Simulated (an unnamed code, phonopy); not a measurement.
Computed results, one entry a study.

```
! title: TlBr (Fm-3m): a volume series of phonon spectra
! method: DFT LDA, scalar-relativistic, plane waves, PAW
! program: the unnamed code and phonopy 4.10.0
! settings of one run: cutoff 420 eV, 8×8×8 k-mesh, fixed occupations, 4×4×4 q-mesh
! cost: 15 runs, 21 min in all on 2 threads of Arm Neoverse V1, shared host (the runs of this entry)
! volume expansion coefficient at 300 K: 107.6 1e-6/K
! isothermal bulk modulus at 300 K: 19.53 GPa
! C_P at 300 K: 26.18 J/mol-atom/K
! Grüneisen parameter at 300 K: 1.736
! mean mode Grüneisen parameter at 300 K: 1.41
CELL_PARAMETERS angstrom
0.00000 3.21080 3.21080
3.21080 0.00000 3.21080
3.21080 3.21080 0.00000
ATOMIC_POSITIONS crystal
Tl 0.00000 0.00000 0.00000
Br 0.50000 0.50000 0.50000
```

[Logs are printed without paths, hosts, clocks, repeated set-up lines and the standing remarks that a program may print on its own settings, such as how far it seeks lower states.]

[Hosts, paths, dates, database ids (printed as entryN), source tags and the programs' standing remarks are cut or masked in the printed files.]

[A step with changed settings may run another functional than the one named; its input shows which.]
